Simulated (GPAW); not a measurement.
Records of electronic-structure calculations.

```xyz
2
Lattice="0.000 2.829 2.829 2.829 0.000 2.829 2.829 2.829 0.000" Properties=species:S:1:pos:R:3 pbc="T T T" subject="Energy-loss spectra of Ge at finite momentum" method="DFT, PBE, plane-wave PAW (GPAW data sets), scalar-relativistic, RPA, finite momentum transfer (and 3 further levels or steps)" program="GPAW 26.7.0" settings_of_one_run="response mesh 16×16×16, line width 0.1 eV, local field cutoff 50 eV, cutoff 500 eV, momentum 0.24 Å⁻¹, RPA kernel" cost="4 runs, 3.4 min in all on 1 thread of Arm Neoverse V2, shared host (the runs of this entry)" centre_of_weight_of_the_strongest_loss_peak_in_the_window="17.0 eV" centre_of_weight_of_the_strongest_loss_peak_in_the_window="17.6 eV"
Ge    4.243    4.243    4.243
Ge    2.829    2.829    2.829
```

[Machine, clock and banner lines and Python warnings are left out of the logs.]

[Logs are printed without paths, hosts, clocks, repeated set-up lines and the standing remarks that a program may print on its own settings, such as how far it seeks lower states.]

[Hosts, paths, dates, database ids (printed as entryN), source tags and the programs' standing remarks are cut or masked in the printed files.]
